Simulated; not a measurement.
## Ga_Si (+1) in a 72-atom cell of SiO2 (P3_121)

One charge state (+1) of a substitutional impurity in SiO2 (P3_121), run in a cell of 72 host atoms with 1 Si taken out and 1 Ga put in.

Calculated with an electronic-structure code; plane-wave PAW DFT, r2SCAN; relaxation and single points of a defect supercell at fixed charge in a uniform background.

## Step 1: Set-up

The cell holds 72 atoms: 23 Si, 48 O and 1 Ga. Its edges and angles: a = 9.842 Å, b = 9.842 Å, c = 10.833 Å, α = 90.0°, β = 90.0°, γ = 120.0°. It derives from SiO2 (space group P3_121). Nearest the centre at fractional (0.266, 0.266, 0.500): Ga10 at 0.00 Å, O9 at 1.61 Å, O14 at 1.61 Å, O16 at 1.62 Å, O4 at 1.62 Å, Si30 at 3.06 Å, Si38 at 3.06 Å, Si12 at 3.06 Å. The cell carries charge +1.

Structure file:

```xyz
72
Lattice="9.8422 0.0000 0.0000 -4.9211 8.5236 0.0000 0.0000 0.0000 10.8331" Properties=species:S:1:pos:R:3 pbc="T T T"
Si    1.3066    2.2631    0.0000
Si   -1.1539    1.9987    3.6110
Si    2.3079    0.0000    1.8055
O     0.3072    1.7610    4.2497
O     0.7818    3.6474    0.6387
O    -1.0891    3.1152    2.4442
O     1.3715    1.1466    1.1668
O     3.2424    0.6144    2.9723
O     2.7678    2.5008    4.7778
Ga    1.3066    2.2631    5.4165
Si   -1.1539    1.9987    9.0276
Si    2.3079    0.0000    7.2220
O     0.3072    1.7610    9.6663
O     0.7818    3.6474    6.0552
O    -1.0891    3.1152    7.8608
O     1.3715    1.1466    6.5833
O     3.2424    0.6144    8.3889
O     2.7678    2.5008   10.1944
Si   -1.1539    6.5249    0.0000
Si   -3.6145    6.2605    3.6110
Si   -0.1527    4.2618    1.8055
O    -2.1533    6.0228    4.2497
O    -1.6787    7.9092    0.6387
O    -3.5496    7.3770    2.4442
O    -1.0891    5.4084    1.1668
O     0.7818    4.8762    2.9723
O     0.3072    6.7626    4.7778
Si   -1.1539    6.5249    5.4165
Si   -3.6145    6.2605    9.0276
Si   -0.1527    4.2618    7.2220
O    -2.1533    6.0228    9.6663
O    -1.6787    7.9092    6.0552
O    -3.5496    7.3770    7.8608
O    -1.0891    5.4084    6.5833
O     0.7818    4.8762    8.3889
O     0.3072    6.7626   10.1944
Si    6.2277    2.2631    0.0000
Si    3.7672    1.9987    3.6110
Si    7.2290    0.0000    1.8055
O     5.2283    1.7610    4.2497
O     5.7029    3.6474    0.6387
O     3.8320    3.1152    2.4442
O     6.2926    1.1466    1.1668
O     8.1635    0.6144    2.9723
O     7.6889    2.5008    4.7778
Si    6.2277    2.2631    5.4165
Si    3.7672    1.9987    9.0276
Si    7.2290    0.0000    7.2220
O     5.2283    1.7610    9.6663
O     5.7029    3.6474    6.0552
O     3.8320    3.1152    7.8608
O     6.2926    1.1466    6.5833
O     8.1635    0.6144    8.3889
O     7.6889    2.5008   10.1944
Si    3.7672    6.5249    0.0000
Si    1.3066    6.2605    3.6110
Si    4.7684    4.2618    1.8055
O     2.7678    6.0228    4.2497
O     3.2424    7.9092    0.6387
O     1.3715    7.3770    2.4442
O     3.8320    5.4084    1.1668
O     5.7029    4.8762    2.9723
O     5.2283    6.7626    4.7778
Si    3.7672    6.5249    5.4165
Si    1.3066    6.2605    9.0276
Si    4.7684    4.2618    7.2220
O     2.7678    6.0228    9.6663
O     3.2424    7.9092    6.0552
O     1.3715    7.3770    7.8608
O     3.8320    5.4084    6.5833
O     5.7029    4.8762    8.3889
O     5.2283    6.7626   10.1944
```

Screening for the image-charge correction: ε∞ = (2.49, 2.49, 2.52), ε0 = (4.64, 4.64, 4.86), computed on the host (DFPT, PBEsol, on the r2SCAN cell), and a cell off the functional's own equilibrium shifts the ionic part.

The cell's shortest repeat is 9.8 Å.

## Step 2: Relaxing the atoms, r2SCAN

Random displacements of about 0.05 Å break the site symmetry at the start, so that the relaxation can reach a distorted minimum if there is one. Forces are taken at one point at (¼, ¼, ¼). The cell holds 1 electron fewer than the neutral one, with a uniform background that keeps it neutral on the whole.

A first try with fixed occupations did not converge (80 cycles in all, 82 s). This run has a Fermi–Dirac width of 0.01 eV.

Input file qp1.relax_smeared/input.yaml:

```yaml
crystal:
  lattice:
    - [4.92110207, 0.0, 0.0]
    - [-2.46055103, 4.2617994, 0.0]
    - [0.0, 0.0, 5.41653476]
  atoms:
    - { symbol: Si, position: [0.53102872, 0.53102872, 0.0] }
    - { symbol: Si, position: [0.0, 0.46897128, 0.66666667] }
    - { symbol: Si, position: [0.46897128, 0.0, 0.33333333] }
    - { symbol: O, position: [0.26903805, 0.413213, 0.78458424] }
    - { symbol: O, position: [0.586787, 0.85582505, 0.11791757] }
    - { symbol: O, position: [0.14417495, 0.73096195, 0.4512509] }
    - { symbol: O, position: [0.413213, 0.26903805, 0.21541576] }
    - { symbol: O, position: [0.73096195, 0.14417495, 0.5487491] }
    - { symbol: O, position: [0.85582505, 0.586787, 0.88208243] }
  supercell: [2, 2, 2]
  defects: [{ substitution: { at: 9, symbol: Ga } }]
total_charge: 1
basis:
  ecutwfc: 500
  xc_grid: 2
hamiltonian:
  xc: r2scan
  pseudopotentials: { kind: paw, paw: { folder: soft_1 } }
kpoints:
  mp_grid: { grid: [1, 1, 1], shift: [0.25, 0.25, 0.25] }
scf:
  occupations: { method: fermi_dirac, width: 0.01 }
  max_iter: 80
output:
  forces: true
  charged_corrections: { epsilon: [2.49, 2.49, 2.52], static_epsilon: [4.64, 4.64, 4.86] }
relax:
  f_tol: 0.02
  max_steps: 80
  random_displacement: { amplitude: 0.05, seed: 5026 }
checkpoint:
  write: "../qp1.relax_smeared.run"
  compress: false
  write_wavefunctions: true
  write_every: 100000
```

On the command line:

```sh
dft run input.yaml --threads 8 --pin off --max-ram 22609MiB --backend cpu --events-out ev --progress --plain --runs-dir out
```

Numbers of over 12 decimals in the logs are rounded to 6 here.

What it wrote:

```text
[... repeated set-up lines and file paths are left out, and long positions are rounded to six places ...]
Engine: dft, aarch64-unknown-linux-gnu
Pseudopotentials: kind: paw
Pseudopotential: Si, paw, valence charge 4, recommended cutoff 500 eV (meta_gga), soft_1/Si.paw
Pseudopotential: O, paw, valence charge 6, recommended cutoff 500 eV (meta_gga), soft_1/O.paw
Pseudopotential: Ga, paw, valence charge 13, recommended cutoff 500 eV (meta_gga), soft_1/Ga.paw
Functional definition: r2SCAN
  parameter k0 = 0.174
  parameter k1 = 0.065
  parameter a1 = 4.9479
  exchange = r2scan_x(k0 = k0, k1 = k1, a1 = a1)
  correlation = r2scan_c
Crystal: 72 atoms, lattice volume = 908.797 Å³
Basis set: ecut = 500 eV, 23025 PW (Γ), exchange–correlation on 144×144×160 points (8 copies of the dense FFT grid, shifted against one another)
Bands: 268, of which v1, the nominal top of the filled ones, is band 196 counted from 1 (195 counted from 0)
Symmetry: 1 space group operations
k-points: 1
Non-local potential: Si, projectors of the file, l = 0: 2, l = 1: 2, l = 2: 1
Non-local potential: O, projectors of the file, l = 0: 2, l = 1: 2, l = 2: 1
Non-local potential: Ga, projectors of the file, l = 0: 2, l = 1: 2, l = 2: 3, l = 3: 1
PAW form: soft (Blöchl's): semilocal exchange-correlation on the pseudo side does not see the compensation charge
PAW frozen core: Si, regenerated for the run's functional (the file was generated under x = pbe(κ = 0.804, μ = 0.219515), c = pbe(β = 0.066725))
PAW frozen core: O, regenerated for the run's functional (the file was generated under x = pbe(κ = 0.804, μ = 0.219515), c = pbe(β = 0.066725))
PAW frozen core: Ga, regenerated for the run's functional (the file was generated under x = pbe(κ = 0.804, μ = 0.219515), c = pbe(β = 0.066725))
PAW one-centre angular grid: Si, 302 points (default); XC on 160 Gauss nodes
PAW one-centre angular grid: O, 302 points (default); XC on 160 Gauss nodes
PAW one-centre angular grid: Ga, 590 points (default); XC on 160 Gauss nodes
Initial density: superposition of atomic densities (chi_scale 0.1, normalization cell, long waves kept (reshape's long-wave potential 0.36 eV rms))
Initial wavefunctions: pseudopotential atomic-orbital guess
Functional: x = r2scan, c = r2scan; τ floored in thin density (d = 2e-4 eV/Å³)
SCF iter   1: F=—  HF=-45900.023176 eV  |F-HF|=—  |Δ(HF+E_count)|=         —  Δρ=1.37e-1  dr2=1.66e2  dr2_τ=1.66e1  ethr=3.10e-3  ⟨swp⟩=6.0  Hψ=1192  notcnv=0  defer=36
preconditioner: auto → Resta (q_TF=auto, 2.372 Å⁻¹)  ε∞=2.6  [insulator: Δε(μ)=0.048 eV  Ē_g=19.513 eV  σ=0.010 eV  W_gap=0.83  n_scr=212 (ndim 8)  ℏωp=24.4 eV  f_vac=0.006  D(μ)=31.09/eV (n_scr^D=224)  ε∞_Penn≈2.6]
SCF iter   2: F=—  HF=-45861.426819 eV  |F-HF|=—  |Δ(HF+E_count)|=    3.86e1  Δρ=5.27e-2  dr2=1.65e1  dr2_τ=3.59e0  ethr=3.10e-3  ⟨swp⟩=4.0  Hψ=663  notcnv=0  defer=67
SCF iter   3: F=—  HF=-45864.030837 eV  |F-HF|=—  |Δ(HF+E_count)|=    2.60e0  Δρ=3.64e-2  dr2=1.29e1  dr2_τ=8.20e-1  ethr=3.10e-3  ⟨swp⟩=4.0  Hψ=407  notcnv=0  defer=67
SCF iter   4: F=—  HF=-45864.363177 eV  |F-HF|=—  |Δ(HF+E_count)|=   3.32e-1  Δρ=3.26e-2  dr2=1.07e1  dr2_τ=6.90e-1  ethr=3.10e-3  ⟨swp⟩=3.0  Hψ=469  notcnv=0  defer=67
SCF iter   5: F=—  HF=-45865.214341 eV  |F-HF|=—  |Δ(HF+E_count)|=   8.51e-1  Δρ=4.13e-2  dr2=1.94e1  dr2_τ=1.00e0  ethr=2.73e-3  ⟨swp⟩=2.0  Hψ=315  notcnv=0  defer=67
SCF iter   6: F=—  HF=-45863.762951 eV  |F-HF|=—  |Δ(HF+E_count)|=    1.45e0  Δρ=2.00e-2  dr2=6.25e0  dr2_τ=1.91e-1  ethr=2.73e-3  ⟨swp⟩=3.0  Hψ=304  notcnv=0  defer=67
SCF iter   7: F=—  HF=-45863.357585 eV  |F-HF|=—  |Δ(HF+E_count)|=   4.05e-1  Δρ=1.47e-2  dr2=2.44e0  dr2_τ=1.24e-1  ethr=1.59e-3  ⟨swp⟩=2.0  Hψ=312  notcnv=0  defer=67
SCF iter   8: F=—  HF=-45863.281102 eV  |F-HF|=—  |Δ(HF+E_count)|=   7.65e-2  Δρ=1.55e-2  dr2=3.36e0  dr2_τ=1.20e-1  ethr=6.23e-4  ⟨swp⟩=2.0  Hψ=205  notcnv=0  defer=67
SCF iter   9: F=—  HF=-45863.295008 eV  |F-HF|=—  |Δ(HF+E_count)|=   1.39e-2  Δρ=1.82e-2  dr2=5.57e0  dr2_τ=1.67e-1  ethr=6.23e-4  ⟨swp⟩=3.0  Hψ=205  notcnv=0  defer=67
SCF iter  10: F=—  HF=-45863.125811 eV  |F-HF|=—  |Δ(HF+E_count)|=   1.69e-1  Δρ=7.93e-3  dr2=3.63e-1  dr2_τ=3.05e-2  ethr=6.23e-4  ⟨swp⟩=2.0  Hψ=312  notcnv=0  defer=67
SCF iter  11: F=—  HF=-45863.101580 eV  |F-HF|=—  |Δ(HF+E_count)|=   2.42e-2  Δρ=6.55e-3  dr2=5.62e-1  dr2_τ=1.88e-2  ethr=9.26e-5  ⟨swp⟩=3.0  Hψ=206  notcnv=0  defer=67
SCF iter  12: F=—  HF=-45863.128132 eV  |F-HF|=—  |Δ(HF+E_count)|=   2.66e-2  Δρ=9.00e-3  dr2=8.48e-1  dr2_τ=2.90e-2  ethr=9.26e-5  ⟨swp⟩=3.0  Hψ=362  notcnv=0  defer=67
SCF iter  13: F=—  HF=-45863.129675 eV  |F-HF|=—  |Δ(HF+E_count)|=   1.54e-3  Δρ=6.13e-3  dr2=5.27e-1  dr2_τ=2.84e-2  ethr=9.26e-5  ⟨swp⟩=3.0  Hψ=205  notcnv=0  defer=67
SCF iter  14: F=—  HF=-45863.108117 eV  |F-HF|=—  |Δ(HF+E_count)|=   2.16e-2  Δρ=3.99e-3  dr2=2.51e-1  dr2_τ=6.92e-3  ethr=9.26e-5  ⟨swp⟩=1.0  Hψ=201  notcnv=0  defer=67
SCF iter  15: F=—  HF=-45863.094636 eV  |F-HF|=—  |Δ(HF+E_count)|=   1.35e-2  Δρ=4.55e-3  dr2=2.85e-1  dr2_τ=9.15e-3  ethr=6.39e-5  ⟨swp⟩=3.0  Hψ=205  notcnv=0  defer=67
SCF iter  16: F=—  HF=-45863.085133 eV  |F-HF|=—  |Δ(HF+E_count)|=   9.50e-3  Δρ=2.97e-3  dr2=1.19e-1  dr2_τ=4.22e-3  ethr=6.39e-5  ⟨swp⟩=1.0  Hψ=201  notcnv=0  defer=67
SCF iter  17: F=—  HF=-45863.079524 eV  |F-HF|=—  |Δ(HF+E_count)|=   5.61e-3  Δρ=1.29e-3  dr2=1.92e-2  dr2_τ=1.14e-3  ethr=3.03e-5  ⟨swp⟩=2.0  Hψ=312  notcnv=0  defer=67
SCF iter  18: F=—  HF=-45863.079247 eV  |F-HF|=—  |Δ(HF+E_count)|=   2.77e-4  Δρ=9.56e-4  dr2=8.17e-3  dr2_τ=3.70e-4  ethr=4.91e-6  ⟨swp⟩=1.0  Hψ=201  notcnv=0  defer=67
SCF iter  19: F=—  HF=-45863.079780 eV  |F-HF|=—  |Δ(HF+E_count)|=   5.33e-4  Δρ=4.79e-4  dr2=2.35e-3  dr2_τ=1.30e-4  ethr=2.08e-6  ⟨swp⟩=1.0  Hψ=201  notcnv=0  defer=67
SCF iter  20: F=—  HF=-45863.079718 eV  |F-HF|=—  |Δ(HF+E_count)|=   6.25e-5  Δρ=2.58e-4  dr2=6.78e-4  dr2_τ=3.06e-5  ethr=6.01e-7  ⟨swp⟩=1.0  Hψ=201  notcnv=0  defer=67
SCF iter  21: F=—  HF=-45863.079829 eV  |F-HF|=—  |Δ(HF+E_count)|=   1.12e-4  Δρ=4.57e-4  dr2=3.13e-3  dr2_τ=9.45e-5  ethr=1.73e-7  ⟨swp⟩=2.0  Hψ=202  notcnv=0  defer=67  recentre
SCF iter  22: F=—  HF=-45863.079819 eV  |F-HF|=—  |Δ(HF+E_count)|=   1.01e-5  Δρ=3.54e-4  dr2=2.12e-3  dr2_τ=5.08e-5  ethr=1.73e-7  ⟨swp⟩=2.0  Hψ=349  notcnv=0  defer=67
SCF iter  23: F=—  HF=-45863.079767 eV  |F-HF|=—  |Δ(HF+E_count)|=   5.20e-5  Δρ=2.03e-4  dr2=6.98e-4  dr2_τ=1.67e-5  ethr=1.73e-7  ⟨swp⟩=1.0  Hψ=201  notcnv=0  defer=67
SCF iter  24: F=—  HF=-45863.079748 eV  |F-HF|=—  |Δ(HF+E_count)|=   1.97e-5  Δρ=6.36e-5  dr2=5.41e-5  dr2_τ=2.39e-6  ethr=1.73e-7  ⟨swp⟩=1.0  Hψ=201  notcnv=0  defer=67
[...]
greatest PAW one-centre occupation: 0.996 electrons in one spin orbital (limit 2), on the Ga atom at site 9 (counted from 0), in its partial waves of l = 2
relax step   1: F+E_penalty+E_count = -45863.07974988 eV  Δ(F+E_penalty+E_count) = +0.000e0 eV  max|allowed force component| = 9.660e0 eV/Å  Δτ_max = 0.0000 Å  (28 SCF iters, dr2 threshold 1.00e-5 eV, accepted)
[... the SCF cycles and remarks between the steps are left out from here to the last step ...]
relax step   2: F+E_penalty+E_count = -45867.10407064 eV  Δ(F+E_penalty+E_count) = -4.024e0 eV  max|allowed force component| = 4.410e0 eV/Å  Δτ_max = 0.1208 Å  (18 SCF iters, dr2 threshold 1.00e-4 eV, accepted)
relax step   3: F+E_penalty+E_count = -45869.24613304 eV  Δ(F+E_penalty+E_count) = -2.142e0 eV  max|allowed force component| = 7.566e-1 eV/Å  Δτ_max = 0.2000 Å  (16 SCF iters, dr2 threshold 1.00e-4 eV, accepted)
relax step   4: F+E_penalty+E_count = -45869.35976701 eV  Δ(F+E_penalty+E_count) = -1.136e-1 eV  max|allowed force component| = 1.415e-1 eV/Å  Δτ_max = 0.0877 Å  (14 SCF iters, dr2 threshold 3.58e-5 eV, accepted)
relax step   5: F+E_penalty+E_count = -45869.36354589 eV  Δ(F+E_penalty+E_count) = -3.779e-3 eV  max|allowed force component| = 9.828e-2 eV/Å  Δτ_max = 0.0467 Å  (13 SCF iters, dr2 threshold 1.25e-6 eV, accepted)
relax step   6: F+E_penalty+E_count = -45869.36673270 eV  Δ(F+E_penalty+E_count) = -3.187e-3 eV  max|allowed force component| = 5.134e-2 eV/Å  Δτ_max = 0.0464 Å  (14 SCF iters, dr2 threshold 6.04e-7 eV, accepted)
relax step   7: F+E_penalty+E_count = -45869.36756275 eV  Δ(F+E_penalty+E_count) = -8.301e-4 eV  max|allowed force component| = 1.413e-2 eV/Å  Δτ_max = 0.0129 Å  (11 SCF iters, dr2 threshold 7.19e-7 eV, accepted)
iter 1 solved again at ethr=1.41e-10 eV; its pass at ethr=3.10e-3 eV (dr2=5.54e-7 eV) is discarded
SCF iter   1: F=—  HF=-45869.367563 eV  |F-HF|=—  |Δ(HF+E_count)|=         —  Δρ=6.49e-6  dr2=5.53e-7  dr2_τ=8.00e-9  ethr=1.41e-10  ⟨swp⟩=1.0  Hψ=747  notcnv=0  defer=65
SCF iter   2: F=—  HF=-45869.367563 eV  |F-HF|=—  |Δ(HF+E_count)|=   9.30e-9  Δρ=5.77e-6  dr2=4.10e-7  dr2_τ=5.28e-9  ethr=1.41e-10  ⟨swp⟩=2.0  Hψ=208  notcnv=0  defer=65
SCF iter   3: F=—  HF=-45869.367563 eV  |F-HF|=—  |Δ(HF+E_count)|=   2.11e-8  Δρ=5.23e-6  dr2=3.55e-7  dr2_τ=3.85e-9  ethr=1.05e-10  ⟨swp⟩=2.0  Hψ=208  notcnv=0  defer=65
SCF iter   4: F=—  HF=-45869.367563 eV  |F-HF|=—  |Δ(HF+E_count)|=   5.54e-8  Δρ=3.41e-6  dr2=1.50e-7  dr2_τ=2.67e-9  ethr=9.04e-11  ⟨swp⟩=2.0  Hψ=208  notcnv=0  defer=65
SCF iter   5: F=-45869.367563 eV  HF=-45869.367563 eV  |F-HF|=5.79e-8  |Δ(HF+E_count)|=   1.08e-8  Δρ=2.26e-6  dr2=6.68e-8  dr2_τ=1.27e-9  ethr=2.55e-11  ⟨swp⟩=4.0  Hψ=720  notcnv=0
SCF 8 converged in 5 iterations: F = -45869.367563 eV  dr2 = 6.68e-8
relax step   8: F+E_penalty+E_count = -45869.36756310 eV  Δ(F+E_penalty+E_count) = -3.473e-7 eV  max|allowed force component| = 1.405e-2 eV/Å  Δτ_max = 0.0000 Å  (5 SCF iters, accepted)
NSCF: frozen V_eff on 1 k-points
the band table was solved once a step of the walk had ended and its energy, with any forces and stress, was formed, with the checks that follow a solve (1291 applications of the Hamiltonian). They found nothing against the state; [...]
iter 1 solved again at ethr=1.73e-11 eV; its pass at ethr=3.10e-3 eV (dr2=6.80e-8 eV) is discarded
SCF iter   1: F=—  HF=-45869.367563 eV  |F-HF|=—  |Δ(HF+E_count)|=         —  Δρ=2.26e-6  dr2=6.68e-8  dr2_τ=1.26e-9  ethr=1.73e-11  ⟨swp⟩=1.0  Hψ=747  notcnv=0
SCF iter   2: F=-45869.367563 eV  HF=-45869.367563 eV  |F-HF|=4.66e-8  |Δ(HF+E_count)|=  9.17e-10  Δρ=2.03e-6  dr2=5.23e-8  dr2_τ=7.35e-10  ethr=1.70e-11  ⟨swp⟩=3.0  Hψ=522  notcnv=0
SCF 9 converged in 2 iterations: F = -45869.367563 eV  dr2 = 5.23e-8
NSCF: frozen V_eff on 1 k-points
the band table was solved once a step of the walk had ended and its energy, with any forces and stress, was formed, with the checks that follow a solve (941 applications of the Hamiltonian). They found nothing against the state; [...]
SCF converged after 2 iterations
Free energy (F): -45869.367563 eV
Harris-Foulkes:  -45869.367563 eV  (|F-HF|=4.66e-8)
Internal energy: -45869.337850 eV  (E = F + TS)
E sigma→0 (E₀):  -45869.352707 eV
Entropy (-TS):   -0.029713 eV (-0.413 meV/atom)
Fermi energy:    2.005956 eV
--- Per-component energies (eV) ---
  E_band       = -2020.335861
  E_kinetic    = 9439.043156
  E_local      = -25299.264076  (includes V_loc(G=0)·N_el)
  E_nonlocal   = 2884.852527
  E_hartree    = 9736.499597
  E_xc         = -4709.941113
  E_vxc        = -6206.733070  (∫ρ·V_xc dr)
  E_paw        = -21896.756769  (= ΣΔE_a)
  E_vpaw       = -2700.298546  (= ΣTr[D̂ρ^β])
  E_aug_tail   = 0.013593  (compensation charges beyond the density's cutoff)
  E_vtau       = 389.051354  (kinetic-family band-sum trace: ∫τ·v_τ [+ j·A + Jᵃ·Aᵃ] dr)
  E_ewald      = -16019.840566
  E_core_change = -3.944201  (= ΣΔE_core)
  E_smearing   = -0.029713  (= −TS)
  E_closure    = 0.000000  (closes the sum)
  E_deformation_potential = 11.906060  (in the stress; not in F)
  Σ components = -45869.367563   (vs F -45869.367563, Δ=0.00e0)
--- Forces (eV/Å), atoms counted from 1 ---
  atom   1  Si    -0.00763572    -0.00251677    -0.00186564
  atom   2  Si    -0.00140009    -0.00044236     0.00160281
  [... 1 atom left out ...]
  atom   4  O      0.00166311     0.00320192     0.00393921
  [... 4 atoms left out ...]
  atom   9  O     -0.00353433    -0.00840750    -0.00120273
  atom  10  Ga     0.00673891     0.00388092     0.00155499
  [... 1 atom left out ...]
  atom  12  Si    -0.00673157    -0.01209547     0.00398224
  [... 1 atom left out ...]
  atom  14  O      0.00014169    -0.00534324    -0.00208828
  [... 1 atom left out ...]
  atom  16  O     -0.00195337     0.00723236    -0.00121799
  [... 13 atoms left out ...]
  atom  30  Si     0.00803525     0.00033015     0.00444203
  [... 1 atom left out ...]
  atom  32  O      0.00200839    -0.00237622    -0.00970002
  [... 5 atoms left out ...]
  atom  38  Si    -0.00779536     0.01407085    -0.00324994
  [... 34 atoms left out ...]
  max |Σ_I F_I| component: 7.23e-4 eV/Å
--- Charged-cell corrections in eV (Makov–Payne, q = +1.000 e, ε = [4.640, 4.640, 4.860]) ---
  F (periodic)     = -45869.367563  (uncorrected; the corrections below are reported, never added to it)
  E_corr1          = +0.447975  (monopole, q²α_M/2ε̄L, of the cell on which ε is isotropic)
  F Makov-Payne    = -45868.919589  (F + E_corr1; no measured alignment; for a localised charge, not one spread in a band: unchecked)
  no potential alignment in this run, which stands beside a crystal: run the host's input off dft write-host-input, and read the two finished runs by dft place-levels (neither reads a slab, a wire or a sheet, whose cell leaves a vacuum)
--- Band table (eV) ---
  k-point 0: bands = ["-18.1742", "-18.0480", "-18.0041", "-17.9433", [... 260 left out ...] "14.8504", "14.9353", "15.0008", "15.0458"]
--- Relaxed structure (8 steps of the walk, 8 accepted, 0 SCFs on fresh bases) ---
  F+E_penalty+E_count = -45869.36756310 eV   max|allowed force component| = 1.405e-2 eV/Å
  atoms:
    - { symbol: Si, position: [0.270622, 0.270065, 9.021771683634863e-5] }
    - { symbol: Si, position: [-0.001135, 0.229522, 0.328863] }
    [... 1 atom left out ...]
    - { symbol: O, position: [0.133142, 0.195334, 0.376527] }
    [... 4 atoms left out ...]
    - { symbol: O, position: [0.459853, 0.303465, 0.443807] }
    - { symbol: Ga, position: [0.275396, 0.275129, 0.500789] }
    [... 1 atom left out ...]
    - { symbol: Si, position: [0.230923, -0.001263, 0.671902] }
    [... 1 atom left out ...]
    - { symbol: O, position: [0.303133, 0.460111, 0.555798] }
    [... 1 atom left out ...]
    - { symbol: O, position: [0.197265, 0.134167, 0.626061] }
    [... 13 atoms left out ...]
    - { symbol: Si, position: [0.232150, 0.510914, 0.668386] }
    [... 1 atom left out ...]
    - { symbol: O, position: [0.293651, 0.937166, 0.558334] }
    [... 5 atoms left out ...]
    - { symbol: Si, position: [0.510381, 0.231662, 0.331622] }
    [... 34 atoms left out ...]
```

Wall time 5.8 min (8 threads of Arm Neoverse V2, shared host); peak memory 2.2 GiB.

Step by step:

```csv
step,energy less that of the first step (eV),largest force component (eV/Å)
1,0.0000,9.6597
2,-4.0243,4.4096
3,-6.1664,0.7566
4,-6.2800,0.1415
5,-6.2838,0.0983
6,-6.2870,0.0513
7,-6.2878,0.0141
8,-6.2878,0.0140
```

The atoms that moved most (Å, from the sites as typed, ahead of the random displacement, the mean shift of all atoms taken out):

```csv
atom,dx,dy,dz,length
O14,-0.067,0.274,-0.037,0.284
O9,0.261,0.086,0.028,0.276
O16,-0.094,-0.003,0.196,0.218
O4,0.038,-0.096,-0.173,0.202
O34,-0.112,0.107,0.072,0.171
O40,0.135,-0.055,-0.065,0.160
Si30,-0.081,0.093,0.016,0.124
O42,0.089,-0.058,-0.057,0.121
```

The largest force component ends at 0.0141 eV/Å, within the tolerance of 0.02 eV/Å. The energy fell by 6.29 eV, counted from the randomly displaced start.

Neighbours of Ga10 at the end:

```csv
atom,distance (Å)
O14,1.802
O9,1.802
O4,1.814
O16,1.814
Si12,3.136
Si30,3.139
Si2,3.139
Si38,3.143
```

(Continued in part 2 of 2.)

[Logs are printed without paths, hosts, clocks, repeated set-up lines and the standing remarks that a program may print on its own settings, such as how far it seeks lower states.]

[Hosts, paths, dates, database ids (printed as entryN), source tags and the programs' standing remarks are cut or masked in the printed files.]

[A defect's name tells the site on which it was built; relaxed atoms can leave that site.]

[For some hosts the program warned that the k-mesh of the response run may be too coarse for force constants and the static dielectric constant; such warnings are not shown here.]
